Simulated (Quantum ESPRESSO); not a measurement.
## CdSe: pressure against volume, fitted and tested on a withheld row

System: CdSe, 1 Cd and 1 Se in the cell, space group F-43m. From the study “CdSe (F-43m): pressure coefficients of the zone-centre modes”.

Method: DFT LDA, scalar-relativistic, plane waves, GBRV ultrasoft pseudopotentials (Quantum ESPRESSO 7.5). Settings shared by all rows: cutoff 50 Ry, 12×12×12 k-mesh, fixed occupations, SCF threshold 1.00e-12 Ry.

Each row is one run; the cell is scaled evenly and the fractional positions agree within 0.0002.

Computed values, one withheld (times on 4 MPI ranks of Arm Neoverse V2, shared host):

```
volume (Å³/atom)  pressure (GPa)  time
          21.965           20.26  12 s
          22.623           16.24  12 s
          23.393           12.22  12 s
           24.32            8.19  12 s
           25.48               ?  14 s
          26.955            0.27  16 s
          29.149           -3.68  20 s
```

Choose a law, fit it, and give the withheld pressure (volume = 25.48 Å³/atom).

**Law.** The bulk modulus is B = −dP/d ln V, and it changes with volume, so the pressure is fitted as a parabola in u = ln(V/24.32). In symbols, P = c0 + c1 u + c2 u², with pressure in GPa.

**Fit.** Least squares on 6 rows gives c0 = 8.2508, c1 = -98.181 and c2 = 181.164.

```
volume (Å³/atom)          u  computed     fit  computed − fit
          21.965   -0.10185     20.26  20.130           0.130
          22.623  -0.072332     16.24  16.300          -0.060
          23.393  -0.038862     12.22  12.340          -0.120
           24.32          0      8.19   8.251          -0.061
          26.955    0.10287      0.27   0.068           0.202
          29.149    0.18112     -3.68  -3.589          -0.091
```

At V = 24.32, where u = 0, the slope gives B = −dP/d ln V = 98.2 GPa. The fit crosses zero pressure at u = 0.104, V = 26.99 Å³/atom.

**Prediction.** At volume = 25.48 Å³/atom, u = 0.046595, so the law predicts 4.069 GPa. The computed value is 4.16 GPa, 0.091 above the prediction (2.2 % of it). The row lies between fitted rows, so this is an interpolation. The miss is smaller than the rms residual of the fit, 0.121.

[Host names and launcher messages were left out of these logs when they were recorded.]

[Logs are printed without paths, hosts, clocks, repeated set-up lines and the standing remarks that a program may print on its own settings, such as how far it seeks lower states.]

[Hosts, paths, dates, database ids (printed as entryN), source tags and the programs' standing remarks are cut or masked in the printed files.]
